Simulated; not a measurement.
# SnO2 (P4_2/mnm): Zr_Sn, q = 0

Aim: the structure, spin and electronic states of Zr_Sn in SnO2 (P4_2/mnm) with charge 0. The model is a cell of 72 host atoms with 1 Sn taken out and 1 Zr put in.

Program: an electronic-structure code. Level of theory: plane-wave PAW DFT, r2SCAN; relaxation and single points of a defect supercell. Results are calculated unless marked as measured.

**1. The starting structure**

The cell holds 72 atoms: 23 Sn, 48 O and 1 Zr. Cell: a = 9.516 Å, b = 9.516 Å, c = 9.602 Å, α = 90.0°, β = 90.0°, γ = 90.0°. It derives from SnO2 (space group P4_2/mnm). Nearest the centre at fractional (0.500, 0.500, 0.667): Zr68 at 0.00 Å, O71 at 2.06 Å, O18 at 2.06 Å, O28 at 2.07 Å, O45 at 2.07 Å, O34 at 2.07 Å, O51 at 2.07 Å, Sn62 at 3.20 Å.

Structure file:

```xyz
72
Lattice="9.5155 0.0000 0.0000 0.0000 9.5155 0.0000 0.0000 0.0000 9.6020" Properties=species:S:1:pos:R:3 pbc="T T T"
Sn    2.3789    2.3789    1.6003
Sn    0.0000    0.0000    0.0000
O     0.9233    3.8345    1.6003
O     3.8345    0.9233    1.6003
O     1.4556    1.4556    0.0000
O     3.3022    3.3022    0.0000
Sn    2.3789    2.3789    4.8010
Sn    0.0000    0.0000    3.2007
O     0.9233    3.8345    4.8010
O     3.8345    0.9233    4.8010
O     1.4556    1.4556    3.2007
O     3.3022    3.3022    3.2007
Sn    2.3789    2.3789    8.0017
Sn    0.0000    0.0000    6.4014
O     0.9233    3.8345    8.0017
O     3.8345    0.9233    8.0017
O     1.4556    1.4556    6.4014
O     3.3022    3.3022    6.4014
Sn    2.3789    7.1366    1.6003
Sn    0.0000    4.7578    0.0000
O     0.9233    8.5922    1.6003
O     3.8345    5.6810    1.6003
O     1.4556    6.2134    0.0000
O     3.3022    8.0599    0.0000
Sn    2.3789    7.1366    4.8010
Sn    0.0000    4.7578    3.2007
O     0.9233    8.5922    4.8010
O     3.8345    5.6810    4.8010
O     1.4556    6.2134    3.2007
O     3.3022    8.0599    3.2007
Sn    2.3789    7.1366    8.0017
Sn    0.0000    4.7578    6.4014
O     0.9233    8.5922    8.0017
O     3.8345    5.6810    8.0017
O     1.4556    6.2134    6.4014
O     3.3022    8.0599    6.4014
Sn    7.1366    2.3789    1.6003
Sn    4.7578    0.0000    0.0000
O     5.6810    3.8345    1.6003
O     8.5922    0.9233    1.6003
O     6.2134    1.4556    0.0000
O     8.0599    3.3022    0.0000
Sn    7.1366    2.3789    4.8010
Sn    4.7578    0.0000    3.2007
O     5.6810    3.8345    4.8010
O     8.5922    0.9233    4.8010
O     6.2134    1.4556    3.2007
O     8.0599    3.3022    3.2007
Sn    7.1366    2.3789    8.0017
Sn    4.7578    0.0000    6.4014
O     5.6810    3.8345    8.0017
O     8.5922    0.9233    8.0017
O     6.2134    1.4556    6.4014
O     8.0599    3.3022    6.4014
Sn    7.1366    7.1366    1.6003
Sn    4.7578    4.7578    0.0000
O     5.6810    8.5922    1.6003
O     8.5922    5.6810    1.6003
O     6.2134    6.2134    0.0000
O     8.0599    8.0599    0.0000
Sn    7.1366    7.1366    4.8010
Sn    4.7578    4.7578    3.2007
O     5.6810    8.5922    4.8010
O     8.5922    5.6810    4.8010
O     6.2134    6.2134    3.2007
O     8.0599    8.0599    3.2007
Sn    7.1366    7.1366    8.0017
Zr    4.7578    4.7578    6.4014
O     5.6810    8.5922    8.0017
O     8.5922    5.6810    8.0017
O     6.2134    6.2134    6.4014
O     8.0599    8.0599    6.4014
```

The host's dielectric constants go in as inputs: (4.60, 4.60, 4.91) for the electrons alone, (13.48, 13.48, 10.42) with the ions, from a response run on this crystal (DFPT, PBEsol) at that run's own cell.

The cell's shortest repeat is 9.5 Å.

**2. Relaxing the atoms, r2SCAN**

Random displacements of about 0.05 Å break the site symmetry at the start, so that the relaxation can reach a distorted minimum if there is one. Forces are taken at one point at (¼, ¼, ¼).

The input, q0.relax/input.yaml:

```yaml
crystal:
  lattice:
    - [4.75775154, 0.0, 0.0]
    - [0.0, 4.75775154, 0.0]
    - [0.0, 0.0, 3.20068146]
  atoms:
    - { symbol: Sn, position: [0.5, 0.5, 0.5] }
    - { symbol: Sn, position: [0.0, 0.0, 0.0] }
    - { symbol: O, position: [0.19405723, 0.80594277, 0.5] }
    - { symbol: O, position: [0.80594277, 0.19405723, 0.5] }
    - { symbol: O, position: [0.30594277, 0.30594277, 0.0] }
    - { symbol: O, position: [0.69405723, 0.69405723, 0.0] }
  supercell: [2, 2, 3]
  defects: [{ substitution: { at: 67, symbol: Zr } }]
basis:
  ecutwfc: 500
  xc_grid: 2
hamiltonian:
  xc: r2scan
  pseudopotentials: { kind: paw, paw: { folder: soft_1 } }
kpoints:
  mp_grid: { grid: [1, 1, 1], shift: [0.25, 0.25, 0.25] }
scf:
  occupations: { method: fixed }
  max_iter: 60
output:
  forces: true
  charged_corrections: { epsilon: [4.6, 4.6, 4.91], static_epsilon: [13.48, 13.48, 10.42] }
relax:
  f_tol: 0.02
  max_steps: 80
  random_displacement: { amplitude: 0.05, seed: 8768 }
checkpoint:
  write: "../q0.relax.run"
  compress: false
  write_wavefunctions: true
  write_every: 100000
```

The run is started by

```console
$ dft run input.yaml --threads 4 --pin off --max-ram 15073MiB --backend cpu --events-out ev --progress --plain --runs-dir out
```

Numbers of over 12 decimals in the logs are rounded to 6 here.

The log of the run:

```text
[... repeated set-up lines and file paths are left out, and long positions are rounded to six places ...]
Engine: dft, aarch64-unknown-linux-gnu
Pseudopotentials: kind: paw
Pseudopotential: Sn, paw, valence charge 14, recommended cutoff 500 eV (meta_gga), soft_1/Sn.paw
Pseudopotential: O, paw, valence charge 6, recommended cutoff 500 eV (meta_gga), soft_1/O.paw
Pseudopotential: Zr, paw, valence charge 12, recommended cutoff 500 eV (meta_gga), soft_1/Zr.paw
Functional definition: r2SCAN
  parameter k0 = 0.174
  parameter k1 = 0.065
  parameter a1 = 4.9479
  exchange = r2scan_x(k0 = k0, k1 = k1, a1 = a1)
  correlation = r2scan_c
Crystal: 72 atoms, lattice volume = 869.415 Å³
Basis set: ecut = 500 eV, 22119 PW (Γ), exchange–correlation on 144×144×144 points (8 copies of the dense FFT grid, shifted against one another)
Bands: 383, of which v1, the nominal top of the filled ones, is band 311 counted from 1 (310 counted from 0)
Symmetry: 1 space group operations
k-points: 1
Non-local potential: Sn, projectors of the file, l = 0: 2, l = 1: 2, l = 2: 2, l = 3: 1
Non-local potential: O, projectors of the file, l = 0: 2, l = 1: 2, l = 2: 1
Non-local potential: Zr, projectors of the file, l = 0: 3, l = 1: 2, l = 2: 2, l = 3: 1
PAW form: soft (Blöchl's): semilocal exchange-correlation on the pseudo side does not see the compensation charge
PAW frozen core: Sn, regenerated for the run's functional (the file was generated under x = pbe(κ = 0.804, μ = 0.219515), c = pbe(β = 0.066725))
PAW frozen core: O, regenerated for the run's functional (the file was generated under x = pbe(κ = 0.804, μ = 0.219515), c = pbe(β = 0.066725))
PAW frozen core: Zr, regenerated for the run's functional (the file was generated under x = pbe(κ = 0.804, μ = 0.219515), c = pbe(β = 0.066725))
PAW one-centre angular grid: Sn, 590 points (default); XC on 160 Gauss nodes
PAW one-centre angular grid: O, 302 points (default); XC on 160 Gauss nodes
PAW one-centre angular grid: Zr, 590 points (default); XC on 160 Gauss nodes
Initial density: superposition of atomic densities (chi_scale 0.1, normalization cell, long waves kept (reshape's long-wave potential 0.17 eV rms))
Initial wavefunctions: pseudopotential atomic-orbital guess
Functional: x = r2scan, c = r2scan; τ floored in thin density (d = 2e-4 eV/Å³)
SCF iter   1: F=—  HF=-170394.420844 eV  |F-HF|=—  |Δ(HF+E_count)|=         —  Δρ=8.32e-2  dr2=5.16e1  dr2_τ=6.33e0  ethr=3.10e-3  ⟨swp⟩=4.0  Hψ=1223  notcnv=0  defer=70
preconditioner: auto → Resta (q_TF=auto, 2.580 Å⁻¹)  ε∞=3.3  [insulator: Δε(μ)=3.111 eV  Ē_g=20.792 eV  n_scr=250 (ndim 8)  ℏωp=31.4 eV  f_vac=0.000  ε∞_Penn≈3.3]
SCF iter   2: F=—  HF=-170388.894609 eV  |F-HF|=—  |Δ(HF+E_count)|=    5.53e0  Δρ=4.09e-2  dr2=8.60e0  dr2_τ=7.87e-1  ethr=3.10e-3  ⟨swp⟩=2.0  Hψ=615  notcnv=0  defer=64
SCF iter   3: F=—  HF=-170390.316531 eV  |F-HF|=—  |Δ(HF+E_count)|=    1.42e0  Δρ=1.32e-2  dr2=1.25e0  dr2_τ=1.02e-1  ethr=1.38e-3  ⟨swp⟩=2.0  Hψ=848  notcnv=0  defer=69
SCF iter   4: F=—  HF=-170390.413431 eV  |F-HF|=—  |Δ(HF+E_count)|=   9.69e-2  Δρ=3.07e-3  dr2=4.36e-2  dr2_τ=8.80e-3  ethr=2.01e-4  ⟨swp⟩=2.0  Hψ=508  notcnv=0  defer=69
SCF iter   5: F=—  HF=-170390.433192 eV  |F-HF|=—  |Δ(HF+E_count)|=   1.98e-2  Δρ=9.70e-4  dr2=5.43e-3  dr2_τ=7.70e-4  ethr=7.01e-6  ⟨swp⟩=2.0  Hψ=488  notcnv=0  defer=70
SCF iter   6: F=—  HF=-170390.434615 eV  |F-HF|=—  |Δ(HF+E_count)|=   1.42e-3  Δρ=4.12e-4  dr2=1.04e-3  dr2_τ=1.34e-4  ethr=8.72e-7  ⟨swp⟩=2.0  Hψ=554  notcnv=0  defer=70
SCF iter   7: F=—  HF=-170390.434717 eV  |F-HF|=—  |Δ(HF+E_count)|=   1.02e-4  Δρ=1.08e-4  dr2=8.06e-5  dr2_τ=5.74e-6  ethr=1.67e-7  ⟨swp⟩=2.0  Hψ=465  notcnv=0  defer=70
SCF iter   8: F=-170390.434730 eV  HF=-170390.434735 eV  |F-HF|=5.30e-6  |Δ(HF+E_count)|=   1.81e-5  Δρ=3.78e-5  dr2=9.59e-6  dr2_τ=1.12e-6  ethr=1.61e-9  ⟨swp⟩=5.0  Hψ=1252  notcnv=0
SCF 1 converged in 8 iterations: F = -170390.434730 eV  dr2 = 9.59e-6
  greatest PAW one-centre occupation: 1.005 electrons in one spin orbital (limit 2), on the Zr atom at site 67 (counted from 0), in its partial waves of l = 0
relax step   1: F+E_penalty+E_count = -170390.43472954 eV  Δ(F+E_penalty+E_count) = +0.000e0 eV  max|allowed force component| = 2.420e0 eV/Å  Δτ_max = 0.0000 Å  (8 SCF iters, dr2 threshold 1.00e-5 eV, accepted)
[... the SCF cycles and remarks between the steps are left out from here to the last step ...]
relax step   2: F+E_penalty+E_count = -170392.06116041 eV  Δ(F+E_penalty+E_count) = -1.626e0 eV  max|allowed force component| = 8.530e-1 eV/Å  Δτ_max = 0.0863 Å  (7 SCF iters, dr2 threshold 1.00e-4 eV, accepted)
relax step   3: F+E_penalty+E_count = -170392.35344837 eV  Δ(F+E_penalty+E_count) = -2.923e-1 eV  max|allowed force component| = 9.244e-2 eV/Å  Δτ_max = 0.0538 Å  (6 SCF iters, dr2 threshold 4.55e-5 eV, accepted)
relax step   4: F+E_penalty+E_count = -170392.35698763 eV  Δ(F+E_penalty+E_count) = -3.539e-3 eV  max|allowed force component| = 1.506e-2 eV/Å  Δτ_max = 0.0098 Å  (6 SCF iters, dr2 threshold 5.34e-7 eV, accepted)
iter 1 solved again at ethr=4.46e-11 eV; its pass at ethr=3.10e-3 eV (dr2=2.78e-7 eV) is discarded
SCF iter   1: F=—  HF=-170392.356988 eV  |F-HF|=—  |Δ(HF+E_count)|=         —  Δρ=6.63e-6  dr2=2.78e-7  dr2_τ=3.71e-8  ethr=4.46e-11  ⟨swp⟩=1.0  Hψ=957  notcnv=0  defer=67
SCF iter   2: F=-170392.356988 eV  HF=-170392.356988 eV  |F-HF|=2.51e-8  |Δ(HF+E_count)|=   2.03e-8  Δρ=2.57e-6  dr2=4.54e-8  dr2_τ=6.95e-9  ethr=1.61e-11  ⟨swp⟩=3.0  Hψ=1294  notcnv=0
SCF 5 converged in 2 iterations: F = -170392.356988 eV  dr2 = 4.54e-8
relax step   5: F+E_penalty+E_count = -170392.35698774 eV  Δ(F+E_penalty+E_count) = -1.139e-7 eV  max|allowed force component| = 1.504e-2 eV/Å  Δτ_max = 0.0000 Å  (2 SCF iters, accepted)
NSCF: frozen V_eff on 1 k-points
the band table was solved once a step of the walk had ended and its energy, with any forces and stress, was formed, with the checks that follow a solve (1672 applications of the Hamiltonian). They found nothing against the state; [...]
iter 1 solved again at ethr=7.31e-12 eV; its pass at ethr=3.10e-3 eV (dr2=4.55e-8 eV) is discarded
SCF iter   1: F=—  HF=-170392.356988 eV  |F-HF|=—  |Δ(HF+E_count)|=         —  Δρ=2.57e-6  dr2=4.55e-8  dr2_τ=6.98e-9  ethr=7.31e-12  ⟨swp⟩=1.0  Hψ=1065  notcnv=0
SCF iter   2: F=-170392.356988 eV  HF=-170392.356988 eV  |F-HF|=1.05e-8  |Δ(HF+E_count)|=   2.12e-8  Δρ=1.56e-6  dr2=1.78e-8  dr2_τ=8.30e-10  ethr=7.31e-12  ⟨swp⟩=3.0  Hψ=842  notcnv=0
SCF 6 converged in 2 iterations: F = -170392.356988 eV  dr2 = 1.78e-8
NSCF: frozen V_eff on 1 k-points
the band table was solved once a step of the walk had ended and its energy, with any forces and stress, was formed, with the checks that follow a solve (1224 applications of the Hamiltonian). They found nothing against the state; [...]
SCF converged after 2 iterations
Free energy (F): -170392.356988 eV
Harris-Foulkes:  -170392.356988 eV  (|F-HF|=1.05e-8)
Internal energy: -170392.356988 eV  (E = F + TS)
E sigma→0 (E₀):  -170392.356988 eV
Fermi energy:    8.792721 eV
--- Per-component energies (eV) ---
  E_band       = -1977.336102
  E_kinetic    = 12405.768007
  E_local      = -38026.258854  (includes V_loc(G=0)·N_el)
  E_nonlocal   = 5901.334536
  E_hartree    = 17219.717851
  E_xc         = -6191.648375
  E_vxc        = -7032.529143  (∫ρ·V_xc dr)
  E_paw        = -112104.129554  (= ΣΔE_a)
  E_vpaw       = -10105.453193  (= ΣTr[D̂ρ^β])
  E_aug_tail   = 0.014645  (compensation charges beyond the density's cutoff)
  E_vtau       = 440.352228  (kinetic-family band-sum trace: ∫τ·v_τ [+ j·A + Jᵃ·Aᵃ] dr)
  E_ewald      = -49612.369714
  E_core_change = 15.214472  (= ΣΔE_core)
  E_smearing   = -0.000000  (= −TS)
  E_closure    = -0.000000  (closes the sum)
  Σ components = -170392.356988   (vs F -170392.356988, Δ=0.00e0)
--- Forces (eV/Å), atoms counted from 1 ---
  atom   1  Sn     0.01223851    -0.00030843    -0.00576635
  atom   2  Sn     0.00218683    -0.00421836     0.00283579
  [... 15 atoms left out ...]
  atom  18  O     -0.00385564    -0.00179840    -0.00326255
  [... 9 atoms left out ...]
  atom  28  O     -0.00323588    -0.00093577     0.00190173
  [... 5 atoms left out ...]
  atom  34  O     -0.00435911     0.00004169    -0.00310020
  [... 10 atoms left out ...]
  atom  45  O      0.00373726    -0.00248703     0.00205349
  [... 5 atoms left out ...]
  atom  51  O      0.00265806    -0.00134255    -0.00061777
  [... 1 atom left out ...]
  atom  53  O      0.00442295     0.00382719    -0.00313960
  [... 2 atoms left out ...]
  atom  56  Sn     0.00009525     0.00419729     0.00094507
  [... 5 atoms left out ...]
  atom  62  Sn    -0.00080114     0.00371253    -0.00312894
  [... 5 atoms left out ...]
  atom  68  Zr     0.00159238    -0.00058012     0.00179850
  [... 2 atoms left out ...]
  atom  71  O      0.00630754    -0.00137680    -0.00112593
  [... 1 atom left out ...]
  max |Σ_I F_I| component: 6.56e-4 eV/Å
--- Band table (eV) ---
  k-point 0: bands = ["-40.1425", "-17.7913", "-17.6397", "-17.6121", [... 375 left out ...] "20.6959", "20.7222", "20.9230", "20.9501"]
--- Relaxed structure (5 steps of the walk, 5 accepted, 0 SCFs on fresh bases) ---
  F+E_penalty+E_count = -170392.35698774 eV   max|allowed force component| = 1.504e-2 eV/Å
  atoms:
    - { symbol: Sn, position: [0.250259, 0.250764, 0.166592] }
    - { symbol: Sn, position: [-0.000183, 0.000265, 0.000165] }
    [... 15 atoms left out ...]
    - { symbol: O, position: [0.344543, 0.345074, 0.666560] }
    [... 9 atoms left out ...]
    - { symbol: O, position: [0.401831, 0.598461, 0.497154] }
    [... 5 atoms left out ...]
    - { symbol: O, position: [0.401710, 0.598296, 0.835948] }
    [... 10 atoms left out ...]
    - { symbol: O, position: [0.597888, 0.402260, 0.497226] }
    [... 5 atoms left out ...]
    - { symbol: O, position: [0.597760, 0.402109, 0.835830] }
    [... 1 atom left out ...]
    - { symbol: O, position: [0.652390, 0.153806, 0.666565] }
    [... 2 atoms left out ...]
    - { symbol: Sn, position: [0.499821, 0.500208, 0.000962] }
    [... 5 atoms left out ...]
    - { symbol: Sn, position: [0.499822, 0.500259, 0.332130] }
    [... 5 atoms left out ...]
    - { symbol: Zr, position: [0.499719, 0.500360, 0.666539] }
    [... 2 atoms left out ...]
    - { symbol: O, position: [0.654947, 0.655566, 0.666533] }
    [... 1 atom left out ...]
```

Wall time 2.9 min (4 threads of Arm Neoverse V1, shared host); peak memory 2.8 GiB.

Relaxation path:

```csv
step,energy less that of the first step (eV),largest force component (eV/Å)
1,0.0000,2.4196
2,-1.6264,0.8530
3,-1.9187,0.0924
4,-1.9223,0.0151
5,-1.9223,0.0150
```

The atoms that moved most (Å, from the sites as typed, ahead of the random displacement, the mean shift of all atoms taken out):

```csv
atom,dx,dy,dz,length
O71,0.021,0.022,0.000,0.030
O18,-0.022,-0.021,0.000,0.030
O28,-0.009,0.011,-0.026,0.030
O34,-0.010,0.010,0.026,0.030
O45,0.010,-0.009,-0.025,0.029
O51,0.009,-0.011,0.025,0.029
Sn61,0.013,0.013,-0.001,0.018
Sn13,-0.013,-0.013,0.001,0.018
```

The largest force component ends at 0.0150 eV/Å, within the tolerance of 0.02 eV/Å. The energy fell by 1.92 eV, counted from the randomly displaced start.

Neighbours of Zr68 at the end:

```csv
atom,distance (Å)
O71,2.089
O18,2.089
O34,2.094
O28,2.094
O51,2.094
O45,2.095
Sn62,3.211
Sn56,3.211
```

(Part 1 of 2 ends here.)

[Logs are printed without paths, hosts, clocks, repeated set-up lines and the standing remarks that a program may print on its own settings, such as how far it seeks lower states.]

[Hosts, paths, dates, database ids (printed as entryN), source tags and the programs' standing remarks are cut or masked in the printed files.]

[A defect's name tells the site on which it was built; relaxed atoms can leave that site.]

[For some hosts the program warned that the k-mesh of the response run may be too coarse for force constants and the static dielectric constant; such warnings are not shown here.]
